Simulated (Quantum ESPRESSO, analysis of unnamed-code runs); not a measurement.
# Exciting NV (−1) in C (Fd-3m) with typed occupations (Quantum ESPRESSO), part 2 of 2

Aim: an excitation within one spin channel of NV in C (Fd-3m) at charge −1. Model: a cell of 54 host atoms with 1 site emptied and 1 N put on a site of the host.

Quantum ESPRESSO 7.5; Quantum ESPRESSO plane-wave DFT, PBE, GBRV 1.5 PBE potentials; Delta-SCF excited state of a defect supercell.

So far: The structure; Relaxation of the ground state.

### Step 3. Relaxation with one electron moved

Level of this step: Quantum ESPRESSO plane-wave DFT, PBE, GBRV 1.5 PBE potentials; Delta-SCF by typed occupations, relaxation of all atoms (Quantum ESPRESSO).

With occupations typed band by band, the forces are those of the excited state. The program orders bands by energy in each iteration, so the occupations follow the order, not the orbital.

One spin-down electron is taken from band 106 and put into bands 107 to 108, in equal parts; the levels lie 1.91 eV apart.

The input, pw.in:

```
&CONTROL
  calculation = 'relax'
  prefix = 'pwscf'
  outdir = './tmp'
  pseudo_dir = './pseudo'
  tprnfor = .true.
  disk_io = 'low'
  nstep = 90
  forc_conv_thr = 0.00047
  etot_conv_thr = 0.0001
/
&SYSTEM
  ibrav = 0
  nat = 53
  ntyp = 2
  ecutwfc = 45
  ecutrho = 360
  nbnd = 116
  occupations = 'from_input'
  nspin = 2
  starting_magnetization(1) = 0.125
  starting_magnetization(2) = 0.1
  tot_charge = -1
  nosym = .true.
/
&ELECTRONS
  conv_thr = 5d-08
  electron_maxstep = 140
  mixing_beta = 0.25
  startingpot = 'file'
  startingwfc = 'file'
/
&IONS
  ion_dynamics = 'bfgs'
/
ATOMIC_SPECIES
C     12.0110 c_pbe_v1.2.uspp.F.UPF
N     14.0070 n_pbe_v1.2.uspp.F.UPF
CELL_PARAMETERS angstrom
   0.0000000000    5.3564188823    5.3564188823
   5.3564188823    0.0000000000    5.3564188823
   5.3564188823    5.3564188823    0.0000000000
ATOMIC_POSITIONS crystal
C      0.0003686712   -0.0008000495   -0.0003078822
C      0.0835818996    0.0824304255    0.0828914460
[... 9 atom lines left out ...]
C      0.0873678820    0.4152324161    0.7479295292
[... 3 atom lines left out ...]
C      0.0873911538    0.7474361126    0.4156979431
[... 10 atom lines left out ...]
N      0.3245175095    0.3234763360    0.3238787582
C      0.3268938117    0.3258049234    0.6895834417
[... 3 atom lines left out ...]
C      0.3269447560    0.6890729740    0.3262781615
[... 11 atom lines left out ...]
C      0.6902685403    0.3258249981    0.3262070626
[... 8 atom lines left out ...]
C      0.7505613006    0.7494517068    0.7498997286
K_POINTS gamma
OCCUPATIONS
1 1 1 1 1 1 1 1 1 1
1 1 1 1 1 1 1 1 1 1
1 1 1 1 1 1 1 1 1 1
1 1 1 1 1 1 1 1 1 1
1 1 1 1 1 1 1 1 1 1
1 1 1 1 1 1 1 1 1 1
1 1 1 1 1 1 1 1 1 1
1 1 1 1 1 1 1 1 1 1
1 1 1 1 1 1 1 1 1 1
1 1 1 1 1 1 1 1 1 1
1 1 1 1 1 1 1 1 0 0
0 0 0 0 0 0

1 1 1 1 1 1 1 1 1 1
1 1 1 1 1 1 1 1 1 1
1 1 1 1 1 1 1 1 1 1
1 1 1 1 1 1 1 1 1 1
1 1 1 1 1 1 1 1 1 1
1 1 1 1 1 1 1 1 1 1
1 1 1 1 1 1 1 1 1 1
1 1 1 1 1 1 1 1 1 1
1 1 1 1 1 1 1 1 1 1
1 1 1 1 1 1 1 1 1 1
1 1 1 1 1 0 0.5 0.5 0 0
0 0 0 0 0 0
```

Started as:

```
OMP_NUM_THREADS=1 mpirun -n 4 pw.x -in pw.in > pw.out
```

Log:

```text
[shortened: banners, details of potentials and solvers, and blank lines are left out]
[banner, memory and clock lines left out]
     gamma-point specific algorithms are used
     bravais-lattice index     =            0
     lattice parameter (alat)  =      14.3149  a.u.
     unit-cell volume          =    2074.1979 (a.u.)^3
     number of atoms/cell      =           53
     number of atomic types    =            2
     number of electrons       =       214.00
     number of Kohn-Sham states=          116
     kinetic-energy cutoff     =      45.0000  Ry
     charge density cutoff     =     360.0000  Ry
     scf convergence threshold =      5.0E-08
     mixing beta               =       0.2500
     number of iterations used =            8  plain     mixing
     energy convergence thresh.=      1.0E-04
     force convergence thresh. =      4.7E-04
     Exchange-correlation= SLA  PW   PBE  PBE
                           (   1   4   3   4   0   0   0)
     nstep                     =           90
     crystal axes: (cart. coord. in units of alat)
               a(1) = (   0.000000   0.707107   0.707107 )
               a(2) = (   0.707107   0.000000   0.707107 )
               a(3) = (   0.707107   0.707107   0.000000 )
     PseudoPot. # 1 for C  read from file:
     c_pbe_v1.2.uspp.F.UPF
     Pseudo is Ultrasoft + core correction, Zval =  4.0
     PseudoPot. # 2 for N  read from file:
     n_pbe_v1.2.uspp.F.UPF
     Pseudo is Ultrasoft + core correction, Zval =  5.0
     atomic species   valence    mass     pseudopotential
     C                 4.00    12.01100     C ( 1.00)
     N                 5.00    14.00700     N ( 1.00)
     Starting magnetic structure
     atomic species   magnetization
     C               0.125
     N               0.100
     No symmetry found
     site n.     atom                  positions (alat units)
         1        C      tau(   1) = (  -0.0007834   0.0000430  -0.0003050  )
[...]
number of k points=     1
                       cart. coord. in units 2pi/alat
        k(    1) = (   0.0000000   0.0000000   0.0000000), wk =   1.0000000
     Dense  grid:   119721 G-vectors     FFT dimensions: (  90,  90,  90)
     Smooth grid:    42334 G-vectors     FFT dimensions: (  64,  64,  64)
     Occupations read from input
      Spin-up
        1.0000   1.0000   1.0000   1.0000   1.0000   1.0000   1.0000   1.0000
[...]
Spin-down
        1.0000   1.0000   1.0000   1.0000   1.0000   1.0000   1.0000   1.0000
[...]
Generating pointlists ...
     new r_m :   0.0799 (alat units)  1.1443 (a.u.) for type    1
     new r_m :   0.0799 (alat units)  1.1443 (a.u.) for type    2
     The initial density is read from file :
     ./tmp/pwscf.save/charge-density
[...]
-8.8212  -7.2453  -5.6284  -5.6283  -5.5710  -5.4509  -5.4454  -5.4452
[...]
k = 0.0000 0.0000 0.0000 (  5329 PWs)   bands (ev):
    -8.7379  -7.1048  -5.5981  -5.5980  -5.5476  -5.4271  -5.4076  -5.4075
[...]
highest occupied, lowest unoccupied level (ev):    15.3915   14.2202
!    total energy              =    -614.47821686 Ry
     estimated scf accuracy    <       0.00000004 Ry
[...]
total magnetization       =     2.00 Bohr mag/cell
     absolute magnetization    =     2.23 Bohr mag/cell
     convergence has been achieved in  11 iterations
     Forces acting on atoms (cartesian axes, Ry/au):
     atom    1 type  1   force =    -0.00045033   -0.00066850   -0.00049330
[...]
Total force =     0.134731     Total SCF correction =     0.000242
[...]
number of scf cycles    =   1
     number of bfgs steps    =   0
     energy             new  =    -614.4782168647 Ry
     new trust radius        =       0.0351436921 bohr
[...]
ATOMIC_POSITIONS (crystal)
C                0.0003335275       -0.0008136400       -0.0003387817
[...]
Self-consistent Calculation
[...]
k = 0.0000 0.0000 0.0000 (  5329 PWs)   bands (ev):
[...]
k = 0.0000 0.0000 0.0000 (  5329 PWs)   bands (ev):
[...]
highest occupied, lowest unoccupied level (ev):    15.3154   14.3977
!    total energy              =    -614.48825576 Ry
[...]
convergence has been achieved in   8 iterations
     Forces acting on atoms (cartesian axes, Ry/au):
[...]
Total force =     0.002818     Total SCF correction =     0.000029
[...]
number of scf cycles    =   6
     number of bfgs steps    =   5
     energy             old  =    -614.4882221510 Ry
     energy             new  =    -614.4882557586 Ry
     CASE: energy            _new < energy            _old
     new trust radius        =       0.0023430324 bohr
[...]
ATOMIC_POSITIONS (crystal)
[...]
Self-consistent Calculation
[...]
k = 0.0000 0.0000 0.0000 (  5329 PWs)   bands (ev):
    -8.7488  -7.1437  -5.6058  -5.6058  -5.5775  -5.4789  -5.4789  -5.4723
[...]
k = 0.0000 0.0000 0.0000 (  5329 PWs)   bands (ev):
    -8.6758  -6.9969  -5.5720  -5.5720  -5.5514  -5.4466  -5.4392  -5.4392
[...]
highest occupied, lowest unoccupied level (ev):    15.3153   14.3970
!    total energy              =    -614.48826404 Ry
[...]
convergence has been achieved in   7 iterations
     Forces acting on atoms (cartesian axes, Ry/au):
     atom    1 type  1   force =    -0.00004342   -0.00003955   -0.00004166
[...]
Total force =     0.001870     Total SCF correction =     0.000065
[...]
bfgs converged in   7 scf cycles and   6 bfgs steps
[...]
End of BFGS Geometry Optimization
     Final energy             =    -614.4882640386 Ry
[...]
ATOMIC_POSITIONS (crystal)
C                0.0002343870       -0.0008929468       -0.0004323219
```

Step by step:

| step | energy less that of the first step (eV) |
| --- | --- |
| 0 | 0.0000 |
| 1 | -0.1044 |
| 2 | -0.1274 |
| 3 | -0.1345 |
| 4 | -0.1361 |
| 5 | -0.1366 |
| 6 | -0.1367 |

The atoms that moved most (Å):

| atom | dx | dy | dz | length |
| --- | --- | --- | --- | --- |
| C32 | 0.017 | -0.030 | 0.017 | 0.039 |
| C28 | 0.017 | 0.017 | -0.030 | 0.038 |
| C44 | -0.030 | 0.017 | 0.017 | 0.038 |
| N27 | 0.017 | 0.017 | 0.017 | 0.030 |
| C26 | 0.008 | 0.008 | 0.016 | 0.020 |
| C10 | 0.016 | 0.008 | 0.008 | 0.020 |
| C22 | 0.008 | 0.016 | 0.008 | 0.020 |
| C7 | -0.006 | -0.015 | -0.006 | 0.017 |

From the first step to the last the energy fell by 0.137 eV, and the largest move was 0.039 Å (C32 and 2 other atoms alike).

### Step 4. Single points along the line

The straight line between the two minima reduces the change of structure to one coordinate; points past both ends test how harmonic the wells are.

R(λ) = R₀ + λ (R₁ − R₀), centre of mass held: λ = 0 is the minimum of the ground state, λ = 1 that of the excited state. One of the runs, excited state at λ = 0:

Edit pw.in of step 3 so:

```diff
@@ -1,3 +1,3 @@
 &CONTROL
-  calculation = 'relax'
+  calculation = 'scf'
   prefix = 'pwscf'
@@ -7,5 +7,2 @@
   disk_io = 'low'
-  nstep = 90
-  forc_conv_thr = 0.00047
-  etot_conv_thr = 0.0001
 /
@@ -31,5 +28,2 @@
   startingwfc = 'file'
-/
-&IONS
-  ion_dynamics = 'bfgs'
 /
```

Log:

```text
[shortened: banners, details of potentials and solvers, and blank lines are left out]
[banner, memory and clock lines left out]
     gamma-point specific algorithms are used
     bravais-lattice index     =            0
     lattice parameter (alat)  =      14.3149  a.u.
     unit-cell volume          =    2074.1979 (a.u.)^3
     number of atoms/cell      =           53
     number of atomic types    =            2
     number of electrons       =       214.00
     number of Kohn-Sham states=          116
     kinetic-energy cutoff     =      45.0000  Ry
     charge density cutoff     =     360.0000  Ry
     scf convergence threshold =      5.0E-08
     mixing beta               =       0.2500
     number of iterations used =            8  plain     mixing
     Exchange-correlation= SLA  PW   PBE  PBE
                           (   1   4   3   4   0   0   0)
     crystal axes: (cart. coord. in units of alat)
               a(1) = (   0.000000   0.707107   0.707107 )
[...]
total energy              =    -614.43061706 Ry
     estimated scf accuracy    <       0.64113596 Ry
     total magnetization       =     2.00 Bohr mag/cell
[...]
iteration # 11     ecut=    45.00 Ry     beta= 0.25
[...]
k = 0.0000 0.0000 0.0000 (  5329 PWs)   bands (ev):
    -8.8213  -7.2453  -5.6285  -5.6284  -5.5710  -5.4509  -5.4454  -5.4453
[...]
k = 0.0000 0.0000 0.0000 (  5329 PWs)   bands (ev):
    -8.7379  -7.1047  -5.5981  -5.5980  -5.5476  -5.4271  -5.4076  -5.4075
[...]
highest occupied, lowest unoccupied level (ev):    15.3922   14.2197
!    total energy              =    -614.47821689 Ry
     estimated scf accuracy    <       0.00000002 Ry
[...]
total magnetization       =     2.00 Bohr mag/cell
     absolute magnetization    =     2.23 Bohr mag/cell
     convergence has been achieved in  11 iterations
     Forces acting on atoms (cartesian axes, Ry/au):
     atom    1 type  1   force =    -0.00045153   -0.00067016   -0.00049438
[...]
Total force =     0.134762     Total SCF correction =     0.000309
```

Energies over each state's relaxed minimum (eV):

| λ | Q (amu½ Å) | excited state | ground state |
| --- | --- | --- | --- |
| -0.5 | -0.168 | 0.3104 | 0.0342 |
| 0 | 0.000 | 0.1367 | 0.0000 |
| 0.33 | 0.111 | 0.0609 | 0.0148 |
| 0.67 | 0.226 | 0.0146 | 0.0607 |
| 1 | 0.337 | 0.0000 | 0.1345 |
| 1.5 | 0.505 | 0.0341 | 0.3004 |

### Step 5. Configuration-coordinate diagram

Each curve is fitted by a parabola E = ½ Ω² Q² through its minimum; S = relaxation energy / ħΩ.

ΔQ = 0.337 amu½ Å, ΔR = 0.096 Å, modal mass 12.2 amu.

| state | ħΩ (meV) | relaxation energy (eV) | S | largest miss (meV) |
| --- | --- | --- | --- | --- |
| excited state | 100.8 | 0.137 | 1.36 | 1.0 |
| ground state | 99.3 | 0.135 | 1.35 | 0.8 |

### Step 6. What came out

| Property | Result |
| --- | --- |
| relaxed excitation energy (PBE) | 1.86 eV |
| vertical energy up | 2.00 eV |
| vertical energy down | 1.73 eV |
| ΔQ | 0.34 amu½ Å |
| Huang–Rhys factor on the line (ground state) | 1.4 |
| zero-phonon line (PBE), computed and measured | 1.861 and 1.945 eV |

The relaxed excitation costs 1.86 eV, with vertical energies of 2.00 eV up and 1.73 eV down. From the minimum of the ground state to that of the excited state the largest moves are 0.03 to 0.04 Å, by 3 C and 1 N atoms, 1.7 Å from the defect's centre. The vertical energy up is 0.09 eV above the difference of the two Kohn–Sham levels. Both levels gather near the centre or stand apart from the bands in the table of levels, so this is read as a transition between defect levels. The occupation is shared over close levels; a relaxation onto one of them, such as a Jahn–Teller distortion, wasn't tried, so ΔQ and S leave it out. Against the measured 1.945 eV (arxiv:1807.08889), the computed zero-phonon line (PBE) is 1.861 eV: 0.084 eV too low (4 %). No dipole was computed. Other multiplets of this configuration, such as singlets, are out of reach. Limits: one start from small random displacements, which can miss a deeper distorted minimum; one cell of 53 atoms at the zone centre, images 7.6 Å apart; that one point can miss the host's band edges, so a level near an edge may be bound by the sampling alone; PBE makes the gap too small and tends to spread out bound carriers.

[Logs are printed without paths, hosts, clocks, repeated set-up lines and the standing remarks that a program may print on its own settings, such as how far it seeks lower states.]

[Hosts, paths, dates, database ids (printed as entryN), source tags and the programs' standing remarks are cut or masked in the printed files.]
